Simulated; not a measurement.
# Bi2Te2Pb2S3 (P-3m1): the gap under strain at three levels, part 3 of 4

Aim: how the gap of Bi2Te2Pb2S3 (P-3m1) follows strain, by a semilocal functional, a hybrid and G0W0.

A semilocal functional, HSE06 and G0W0, plane waves, PAW. Known limits of the many-body steps: not at the basis limit; model gap, bands may invert with spin-orbit coupling; no spin-orbit coupling; coarse k mesh.

So far. Step 10 (Hydrostatic +4.0 %: G0W0): The gap on the mesh goes from 0.60 eV to 0.92 eV, a correction of +0.33 eV. Between the two edge states, bare exchange in place of the xc potential would open the gap by 4.37 eV, and correlation takes back 4.05 eV. Step 11 (Hydrostatic +4.0 %: HSE06): The gap stands +0.46 eV against PBE.

## 12. Uniaxial along z +4.0 %: relaxing the ions

This step: DFT, PBE, plane waves, PAW; PAW set soft_1.

The cell differs from the one that the last finished run ended in (a 4.428 → 4.258 Å, b 4.428 → 4.258 Å).

Input file input.yaml:

```yaml
crystal:
  lattice:
    - [4.25788, 0.0, 0.0]
    - [-2.12894, 3.6874322463, 0.0]
    - [0.0, 0.0, 17.620824]
  atoms:
    - { symbol: Bi, position: [0.0, 0.0, 0.1952789697] }
    - { symbol: Bi, position: [0.0, 0.0, 0.8047210303] }
    - { symbol: Te, position: [0.3333333333, 0.6666666667, 0.9104725377] }
    - { symbol: Te, position: [0.6666666667, 0.3333333333, 0.0895274623] }
    - { symbol: Pb, position: [0.3333333333, 0.6666666667, 0.6011004] }
    - { symbol: Pb, position: [0.6666666667, 0.3333333333, 0.3988996] }
    - { symbol: S, position: [0.3333333333, 0.6666666667, 0.2989432599] }
    - { symbol: S, position: [0.6666666667, 0.3333333333, 0.7010567401] }
    - { symbol: S, position: [0.0, 0.0, 0.5] }
kpoints:
  mp_grid: { grid: [6, 6, 2] }
hamiltonian:
  xc: pbe
  pseudopotentials: { kind: paw, paw: { folder: soft_1 } }
scf:
  occupations: { method: fermi_dirac, width: 0.02 }
relax:
  f_tol: 0.01
output:
  write_density: true
  write_potential: true
  elf: true
  volumetric_format: npy
```

On the command line:

```sh
> dft run input.yaml --threads 2 --pin off --max-ram 92160MiB --backend cuda --events-out ev --progress --plain --runs-dir out --devices 1 --max-vram 13GiB
```

Numbers of over 12 decimals in the logs are rounded to 6 here.

What it wrote:

```text
GPUs: using 1 of 1 available (devices: 1).
[...]
GPU FFT provider: cuFFT
GPU libraries: cuBLAS 13.8.2, cuFFT 12.4.0, cuSOLVER 12.3.4
Crystal: 9 atoms, lattice volume = 276.658 Å³
Basis set: ecut = 420 eV, 5369 PW (Γ), exchange–correlation on 60×60×240 points (8 copies of the dense FFT grid, shifted against one another)
Bands: 65, of which v1, the nominal top of the filled ones, is band 54 counted from 1 (53 counted from 0)
[...]
- { symbol: Bi, position: [2.3995305957924563e-18, 0, 0.203113] }
    - { symbol: Bi, position: [-2.3995305957924555e-18, 0, 0.796887] }
    - { symbol: Te, position: [0.333333, 0.666667, 0.898844] }
    - { symbol: Te, position: [0.666667, 0.333333, 0.101156] }
    - { symbol: Pb, position: [0.333333, 0.666667, 0.598572] }
    - { symbol: Pb, position: [0.666667, 0.333333, 0.401428] }
    - { symbol: S, position: [0.333333, 0.666667, 0.304198] }
    - { symbol: S, position: [0.666667, 0.333333, 0.695802] }
    - { symbol: S, position: [0, 0, 0.5] }
[key lines of the parts left out:]
SCF converged after 2 iterations
Free energy (F): -65286.088169 eV
Fermi energy:    7.958010 eV
```

Wall time 20 s (1 × NVIDIA H100 80GB HBM3 (shared by 6 runs) with 2 threads of AMD EPYC 7R13 (Zen 3), shared host); peak memory 1.1 GiB; 31 s of CPU time.

The steps of the relaxation:

```csv
step,energy less that of the first step (eV),largest force component (eV/Å)
1,0.0000,0.4511
2,-0.0496,0.2495
3,-0.0627,0.0475
4,-0.0640,0.0036
5,-0.0640,0.0036
```

The run keeps the 12 symmetry operations that it works with, so distortions that break them were not tested.

The atoms that moved most (Å):

```csv
atom,dx,dy,dz,length
Te4,0.000,0.000,0.205,0.205
Te3,0.000,0.000,-0.205,0.205
Bi1,0.000,0.000,0.138,0.138
Bi2,0.000,0.000,-0.138,0.138
S7,0.000,0.000,0.093,0.093
S8,0.000,0.000,-0.093,0.093
Pb6,0.000,0.000,0.045,0.045
Pb5,0.000,0.000,-0.045,0.045
```

## 13. Uniaxial along z +4.0 %: PBE

Input file input.yaml:

```yaml
crystal:
  lattice:
    - [4.25788, 0.0, 0.0]
    - [-2.12894, 3.6874322463, 0.0]
    - [0.0, 0.0, 17.620824]
  atoms:
    - { symbol: Bi, position: [0.0, 0.0, 0.2031128066] }
    - { symbol: Bi, position: [0.0, 0.0, 0.7968871934] }
    - { symbol: Te, position: [0.3333333333, 0.6666666667, 0.8988442769] }
    - { symbol: Te, position: [0.6666666667, 0.3333333333, 0.1011557231] }
    - { symbol: Pb, position: [0.3333333333, 0.6666666667, 0.598572234] }
    - { symbol: Pb, position: [0.6666666667, 0.3333333333, 0.401427766] }
    - { symbol: S, position: [0.3333333333, 0.6666666667, 0.3041981976] }
    - { symbol: S, position: [0.6666666667, 0.3333333333, 0.6958018024] }
    - { symbol: S, position: [0.0, 0.0, 0.5] }
kpoints:
  mp_grid: { grid: [6, 6, 2] }
  band_path:
    path:
      - [0.0, 0.0, 0.0]
      - [0.5, 0.0, 0.0]
      - [0.33333333, 0.33333333, 0.0]
      - [0.0, 0.0, 0.5]
      - [0.5, 0.0, 0.5]
      - [0.33333333, 0.33333333, 0.5]
    npoints: 1
hamiltonian:
  xc: pbe
  pseudopotentials: { kind: paw, paw: { folder: soft_1 } }
scf:
  occupations: { method: fermi_dirac, width: 0.02 }
  n_extra_bands: 7
output:
  eigenvalues: true
  forces: true
  stress: true
```

What it wrote:

```text
[...]
GPUs: using 1 of 1 available (devices: 1).
[...]
GPU FFT provider: cuFFT
GPU libraries: cuBLAS 13.8.2, cuFFT 12.4.0, cuSOLVER 12.3.4
Crystal: 9 atoms, lattice volume = 276.658 Å³
Basis set: ecut = 420 eV, 5369 PW (Γ), exchange–correlation on 60×60×240 points (8 copies of the dense FFT grid, shifted against one another)
[...]
k-point 0: bands = [... 50 lower, 6.9481, 7.0261, 7.0261, 7.6313, 8.2847, 9.0574, 9.4148, 9.4148, ... 3 higher]
  k-point 1: bands = [... 50 lower, 7.0153, 7.0153, 7.2770, 7.3205, 8.4914, 8.9026, 9.4983, 9.4983, ... 3 higher]
  k-point 2: bands = [... 50 lower, 6.8502, 6.8741, 6.9740, 7.3620, 8.9936, 9.3662, 9.8029, 9.9513, ... 3 higher]
  k-point 13: bands = [... 50 lower, 6.4430, 6.6821, 6.7610, 6.7610, 9.7088, 9.7088, 10.1101, 10.5538, ... 3 higher]
[key lines of the parts left out:]
SCF converged after 10 iterations
Free energy (F): -65286.088169 eV
Fermi energy:    7.958002 eV
P = ⅓ Tr σ = 0.2577 GPa (2.577 kbar)
```

The job ended after 7 s (1 × NVIDIA H100 80GB HBM3 (shared by 6 runs) with 2 threads; peak memory 1 GiB; 10 s of CPU time).

Numbers from this step:

* pressure: 0.2577 GPa
* gap: 0.6535 eV
* valence top at: Γ
* conduction bottom at: Γ
* least direct gap: 0.6535 eV

The gap is direct, at Γ.

## 14. Uniaxial along z +4.0 %: G0W0

This step: G0W0 on PBE, plane waves, PAW; PAW set soft_1.

input.yaml, the sections that differ from step 13:

```yaml
kpoints:
  mp_grid: { grid: [6, 6, 2] }
scf:
  occupations: { method: fixed }
gw:
  n_empty_bands: 1000
  ecut_chi: 140.0
  qp_bands: [v3, c3]
  qp_kpoints: band_edges
  screening: { model: contour_deformation }
# crystal, hamiltonian: as in step 13
# output: removed
```

What it wrote:

```text
GPUs: using 1 of 1 available (devices: 1).
[...]
GPU FFT provider: cuFFT
GPU libraries: cuBLAS 13.8.2, cuFFT 12.4.0, cuSOLVER 12.3.4
Crystal: 9 atoms, lattice volume = 276.658 Å³
Basis set: ecut = 420 eV, 5369 PW (Γ)
Bands: 65, of which v1, the nominal top of the filled ones, is band 54 counted from 1 (53 counted from 0)
Symmetry: 12 space group operations
[...]
k-points: 14 of 72
[...]
1    53      7.2770   -16.2315     0.5913   -15.2602  0.7480     6.8945     6.8970  root
[...]
13    54      6.7610   -16.2913     1.3547   -14.4841  0.7322     6.3033     6.3086  root
    13    55      9.7088    -9.4734    -3.4533   -12.8973  0.7579     9.6795     9.6795  root
    13    56      9.7088    -9.4734    -3.4533   -12.8973  0.7579     9.6795     9.6795  root
    13    57     10.1101    -9.1503    -3.7007   -12.8623  0.7599    10.1214    10.1214  root
[key lines of the parts left out:]
SCF converged after 10 iterations
Free energy (F): -65286.088220 eV
Fermi energy:    7.631267 eV
```

Wall time 4.4 min (1 × NVIDIA H100 80GB HBM3 (shared by 6 runs) with 2 threads); peak memory 5 GiB.

This step gave:

| Quantity | Value |
| --- | --- |
| bands summed | 1054 |
| RPA ε∞ on this mesh (eigenvalues) | 11.92, 16.46, 16.46 |
| plane waves in the screening matrix | 1011 |
| G0W0 gap on the mesh | 0.9775 eV |
| k of the valence top | 0, 0, 0 |
| k of the conduction bottom | 0, 0, 0 |
| starting gap on the mesh | 0.6535 eV |
| least direct G0W0 gap on the computed points | 0.9775 eV |

The gap on the mesh goes from 0.65 eV to 0.98 eV, a correction of +0.32 eV. Between the two edge states, bare exchange in place of the xc potential would open the gap by 4.03 eV, and correlation takes back 3.70 eV.

## 15. Uniaxial along z +4.0 %: HSE06

This step: DFT, HSE06, plane waves, PAW; PAW set soft_1.

input.yaml, as its differences from that of step 14:

```diff
@@ -17,4 +17,13 @@
   mp_grid: { grid: [6, 6, 2] }
+  band_path:
+    path:
+      - [0.0, 0.0, 0.0]
+      - [0.5, 0.0, 0.0]
+      - [0.33333333, 0.33333333, 0.0]
+      - [0.0, 0.0, 0.5]
+      - [0.5, 0.0, 0.5]
+      - [0.33333333, 0.33333333, 0.5]
+    npoints: 1
 hamiltonian:
-  xc: pbe
+  xc: hse06
   pseudopotentials: { kind: paw, paw: { folder: soft_1 } }
@@ -22,7 +31,8 @@
   occupations: { method: fixed }
-gw:
-  n_empty_bands: 1000
-  ecut_chi: 140.0
-  qp_bands: [v3, c3]
-  qp_kpoints: band_edges
-  screening: { model: contour_deformation }
+  n_extra_bands: 7
+output:
+  eigenvalues: true
+  write_density: true
+  write_potential: true
+  elf: true
+  volumetric_format: npy
```

What it wrote:

```text
[...]
GPUs: using 1 of 1 available (devices: 1).
[...]
GPU FFT provider: cuFFT
GPU libraries: cuBLAS 13.8.2, cuFFT 12.4.0, cuSOLVER 12.3.4
Crystal: 9 atoms, lattice volume = 276.658 Å³
Basis set: ecut = 420 eV, 5369 PW (Γ)
Bands: 61, of which v1, the nominal top of the filled ones, is band 54 counted from 1 (53 counted from 0)
Symmetry: 12 space group operations
[...]
k-points: 14 of 72
[...]
E sigma→0 (E₀):  -65310.421849 eV
Fermi energy:    7.324587 eV
[...]
--- Band table (eV; the first three rows and the last of 14) ---
  k-point 0: bands = [... 50 lower, 6.5062, 6.5798, 6.5798, 7.3246, 8.4181, 9.1926, 9.5599, 9.5599, ... 3 higher]
  k-point 1: bands = [... 50 lower, 6.5716, 6.5716, 6.9796, 7.0124, 8.6039, 9.0255, 9.6514, 9.6514, ... 3 higher]
  k-point 2: bands = [... 50 lower, 6.3984, 6.4059, 6.5928, 6.9927, 9.1487, 9.5209, 9.9850, 10.1490, ... 3 higher]
  k-point 13: bands = [... 50 lower, 6.0043, 6.2122, 6.3122, 6.3122, 9.8940, 9.8940, 10.3574, 10.8308, ... 3 higher]
[key lines of the parts left out:]
Free energy (F): -65310.421849 eV
```

The job ended after 85 s (1 × NVIDIA H100 80GB HBM3 (shared by 6 runs) with 2 threads; peak memory 2.1 GiB; 2.2 min of CPU time).

This step gave:

```yaml
gap: 1.093 eV
valence_top_at: Γ
conduction_bottom_at: Γ
least_direct_gap: 1.093 eV
```

The gap stands +0.44 eV against PBE.

## 16. Biaxial in xy -1.0 %: relaxing the ions

This step: DFT, PBE, plane waves, PAW; PAW set soft_1.

The cell differs from the one that the last finished run ended in (a 4.258 → 4.215 Å, b 4.258 → 4.215 Å, c 17.621 → 16.943 Å).

Input file input.yaml:

```yaml
crystal:
  lattice:
    - [4.2153012, 0.0, 0.0]
    - [-2.1076506, 3.6505579238, 0.0]
    - [0.0, 0.0, 16.9431]
  atoms:
    - { symbol: Bi, position: [0.0, 0.0, 0.1952789697] }
    - { symbol: Bi, position: [0.0, 0.0, 0.8047210303] }
    - { symbol: Te, position: [0.3333333333, 0.6666666667, 0.9104725377] }
    - { symbol: Te, position: [0.6666666667, 0.3333333333, 0.0895274623] }
    - { symbol: Pb, position: [0.3333333333, 0.6666666667, 0.6011004] }
    - { symbol: Pb, position: [0.6666666667, 0.3333333333, 0.3988996] }
    - { symbol: S, position: [0.3333333333, 0.6666666667, 0.2989432599] }
    - { symbol: S, position: [0.6666666667, 0.3333333333, 0.7010567401] }
    - { symbol: S, position: [0.0, 0.0, 0.5] }
kpoints:
  mp_grid: { grid: [6, 6, 2] }
hamiltonian:
  xc: pbe
  pseudopotentials: { kind: paw, paw: { folder: soft_1 } }
scf:
  occupations: { method: fermi_dirac, width: 0.02 }
relax:
  f_tol: 0.01
output:
  write_density: true
  write_potential: true
  elf: true
  volumetric_format: npy
```

What it wrote:

```text
GPUs: using 1 of 1 available (devices: 1).
[...]
GPU FFT provider: cuFFT
GPU libraries: cuBLAS 13.8.2, cuFFT 12.4.0, cuSOLVER 12.3.4
Crystal: 9 atoms, lattice volume = 260.724 Å³
Basis set: ecut = 420 eV, 5055 PW (Γ), exchange–correlation on 60×60×240 points (8 copies of the dense FFT grid, shifted against one another)
Bands: 65, of which v1, the nominal top of the filled ones, is band 54 counted from 1 (53 counted from 0)
[...]
atoms:
    - { symbol: Bi, position: [0, 0, 0.194117] }
    - { symbol: Bi, position: [0, 0, 0.805883] }
    - { symbol: Te, position: [0.333333, 0.666667, 0.912616] }
    - { symbol: Te, position: [0.666667, 0.333333, 0.087384] }
    - { symbol: Pb, position: [0.333333, 0.666667, 0.601433] }
    - { symbol: Pb, position: [0.666667, 0.333333, 0.398567] }
    - { symbol: S, position: [0.333333, 0.666667, 0.298232] }
    - { symbol: S, position: [0.666667, 0.333333, 0.701768] }
    - { symbol: S, position: [0, 0, 0.5] }
[key lines of the parts left out:]
SCF converged after 6 iterations
Free energy (F): -65286.009307 eV
Fermi energy:    8.915205 eV
```

Elapsed: 15 s, on 1 × NVIDIA H100 80GB HBM3 (shared by 6 runs) with 2 threads; peak memory 1.1 GiB; 23 s of CPU time.

Step by step:

```csv
step,energy less that of the first step (eV),largest force component (eV/Å)
1,0.0000,0.1264
2,-0.0001,0.1244
3,-0.0034,0.0106
4,-0.0035,0.0094
```

The run keeps the 12 symmetry operations that it works with, so distortions that break them were not tested.

The atoms that moved most (Å):

```csv
atom,dx,dy,dz,length
Te3,0.000,0.000,0.036,0.036
Te4,0.000,0.000,-0.036,0.036
Bi2,0.000,0.000,0.020,0.020
Bi1,0.000,0.000,-0.020,0.020
S8,0.000,0.000,0.012,0.012
S7,0.000,0.000,-0.012,0.012
Pb6,0.000,0.000,-0.006,0.006
Pb5,0.000,0.000,0.006,0.006
```

The relaxed structure:

```cif
data_structure
_symmetry_space_group_name_H-M 'P 1'
_symmetry_Int_Tables_number 1
_cell_length_a 4.2153
_cell_length_b 4.2153
_cell_length_c 16.9431
_cell_angle_alpha 90.000
_cell_angle_beta 90.000
_cell_angle_gamma 120.000
_cell_volume 260.72
loop_
_atom_site_label
_atom_site_type_symbol
_atom_site_fract_x
_atom_site_fract_y
_atom_site_fract_z
_atom_site_occupancy
Bi1 Bi 0.00000 0.00000 0.19412 1
Bi2 Bi 0.00000 0.00000 0.80588 1
Te3 Te 0.33333 0.66667 0.91262 1
Te4 Te 0.66667 0.33333 0.08738 1
Pb5 Pb 0.33333 0.66667 0.60143 1
Pb6 Pb 0.66667 0.33333 0.39857 1
S7 S 0.33333 0.66667 0.29823 1
S8 S 0.66667 0.33333 0.70177 1
S9 S 0.00000 0.00000 0.50000 1
```

## 17. Biaxial in xy -1.0 %: PBE

Input file input.yaml:

```yaml
crystal:
  lattice:
    - [4.2153012, 0.0, 0.0]
    - [-2.1076506, 3.6505579238, 0.0]
    - [0.0, 0.0, 16.9431]
  atoms:
    - { symbol: Bi, position: [0.0, 0.0, 0.1941169883] }
    - { symbol: Bi, position: [0.0, 0.0, 0.8058830117] }
    - { symbol: Te, position: [0.3333333333, 0.6666666667, 0.9126162452] }
    - { symbol: Te, position: [0.6666666667, 0.3333333333, 0.0873837548] }
    - { symbol: Pb, position: [0.3333333333, 0.6666666667, 0.6014332951] }
    - { symbol: Pb, position: [0.6666666667, 0.3333333333, 0.3985667049] }
    - { symbol: S, position: [0.3333333333, 0.6666666667, 0.2982317828] }
    - { symbol: S, position: [0.6666666667, 0.3333333333, 0.7017682172] }
    - { symbol: S, position: [0.0, 0.0, 0.5] }
kpoints:
  mp_grid: { grid: [6, 6, 2] }
  band_path:
    path:
      - [0.0, 0.0, 0.0]
      - [0.5, 0.0, 0.0]
      - [0.33333333, 0.33333333, 0.0]
      - [0.0, 0.0, 0.5]
      - [0.5, 0.0, 0.5]
      - [0.33333333, 0.33333333, 0.5]
    npoints: 1
hamiltonian:
  xc: pbe
  pseudopotentials: { kind: paw, paw: { folder: soft_1 } }
scf:
  occupations: { method: fermi_dirac, width: 0.02 }
  n_extra_bands: 7
output:
  eigenvalues: true
  forces: true
  stress: true
```

What it wrote:

```text
[...]
GPUs: using 1 of 1 available (devices: 1).
[...]
GPU FFT provider: cuFFT
GPU libraries: cuBLAS 13.8.2, cuFFT 12.4.0, cuSOLVER 12.3.4
Crystal: 9 atoms, lattice volume = 260.724 Å³
Basis set: ecut = 420 eV, 5055 PW (Γ), exchange–correlation on 60×60×240 points (8 copies of the dense FFT grid, shifted against one another)
[...]
k-point 0: bands = [... 50 lower, 7.7940, 7.9008, 7.9008, 8.7276, 9.1028, 10.0663, 10.1576, 10.1576, ... 3 higher]
  k-point 1: bands = [... 50 lower, 7.8896, 7.8896, 8.1298, 8.3649, 9.5136, 9.7667, 10.2879, 10.2879, ... 3 higher]
  k-point 2: bands = [... 50 lower, 7.6504, 7.7417, 7.7545, 8.3377, 9.8380, 10.2453, 10.5579, 10.8390, ... 3 higher]
  k-point 13: bands = [... 50 lower, 7.2949, 7.3388, 7.4530, 7.4530, 10.5653, 10.5653, 11.0076, 11.2935, ... 3 higher]
[key lines of the parts left out:]
SCF converged after 9 iterations
Free energy (F): -65286.009307 eV
Fermi energy:    8.915213 eV
P = ⅓ Tr σ = 1.8771 GPa (18.771 kbar)
```

Elapsed: 12 s, on 1 × NVIDIA H100 80GB HBM3 (shared by 6 runs) with 2 threads; peak memory 1 GiB.

This step gave:

- pressure: 1.877 GPa
- gap: 0.3752 eV
- valence top at: Γ
- conduction bottom at: Γ
- least direct gap: 0.3752 eV

The gap is direct, at Γ.

## 18. Biaxial in xy -1.0 %: G0W0

This step: G0W0 on PBE, plane waves, PAW; PAW set soft_1.

input.yaml, the sections that differ from step 17:

```yaml
kpoints:
  mp_grid: { grid: [6, 6, 2] }
scf:
  occupations: { method: fixed }
gw:
  n_empty_bands: 1000
  ecut_chi: 140.0
  qp_bands: [v3, c3]
  qp_kpoints: band_edges
  screening: { model: contour_deformation }
# crystal, hamiltonian: as in step 17
# output: removed
```

What it wrote:

```text
GPUs: using 1 of 1 available (devices: 1).
[...]
GPU FFT provider: cuFFT
GPU libraries: cuBLAS 13.8.2, cuFFT 12.4.0, cuSOLVER 12.3.4
Crystal: 9 atoms, lattice volume = 260.724 Å³
Basis set: ecut = 420 eV, 5055 PW (Γ)
Bands: 65, of which v1, the nominal top of the filled ones, is band 54 counted from 1 (53 counted from 0)
Symmetry: 12 space group operations
[...]
k-points: 14 of 72
[...]
1    55      9.5136   -10.0401    -2.9389   -12.8303  0.7673     9.3655     9.3649  root
[...]
12    54      7.8267   -16.8253     1.2678   -15.1099  0.7331     7.3920     7.3791  root
    12    55     10.2480    -9.1873    -3.4864   -12.6197  0.7634    10.1941    10.1939  root
    12    56     10.2480    -9.1873    -3.4864   -12.6197  0.7634    10.1941    10.1939  root
    12    57     10.6119    -8.8707    -3.6275   -12.4611  0.7638    10.5749    10.5748  root
[key lines of the parts left out:]
SCF converged after 10 iterations
Free energy (F): -65286.009368 eV
Fermi energy:    8.727604 eV
```

Wall time 4.1 min (1 × NVIDIA H100 80GB HBM3 (shared by 6 runs) with 2 threads); peak memory 4.9 GiB; 7 min of CPU time.

Numbers from this step:

```
bands summed                                 : 1054
RPA ε∞ on this mesh (eigenvalues)            : 18.73, 18.73, 24.32
plane waves in the screening matrix          : 939
G0W0 gap on the mesh                         : 0.6767 eV
k of the valence top                         : 0, 0, 0
k of the conduction bottom                   : 0, 0, 0
starting gap on the mesh                     : 0.3752 eV
least direct G0W0 gap on the computed points : 0.6767 eV
```

The gap on the mesh goes from 0.38 eV to 0.68 eV, a correction of +0.30 eV. Between the two edge states, bare exchange in place of the xc potential would open the gap by 3.75 eV, and correlation takes back 3.45 eV.

[end of part 3 of 4]

[Paths, hosts, dates, memory and timing lines, banners, echoed tables and standing remarks are left out of the program output.]

[Logs are printed without paths, hosts, clocks, repeated set-up lines and the standing remarks that a program may print on its own settings, such as how far it seeks lower states.]

[Runs of the session that timed out or met a known fault of the program may be left out.]

[Cells called generated may have been cut or substituted from an entry of the Crystallography Open Database or the Materials Project.]

[Hosts, paths, dates, database ids (printed as entryN), source tags and the programs' standing remarks are cut or masked in the printed files.]
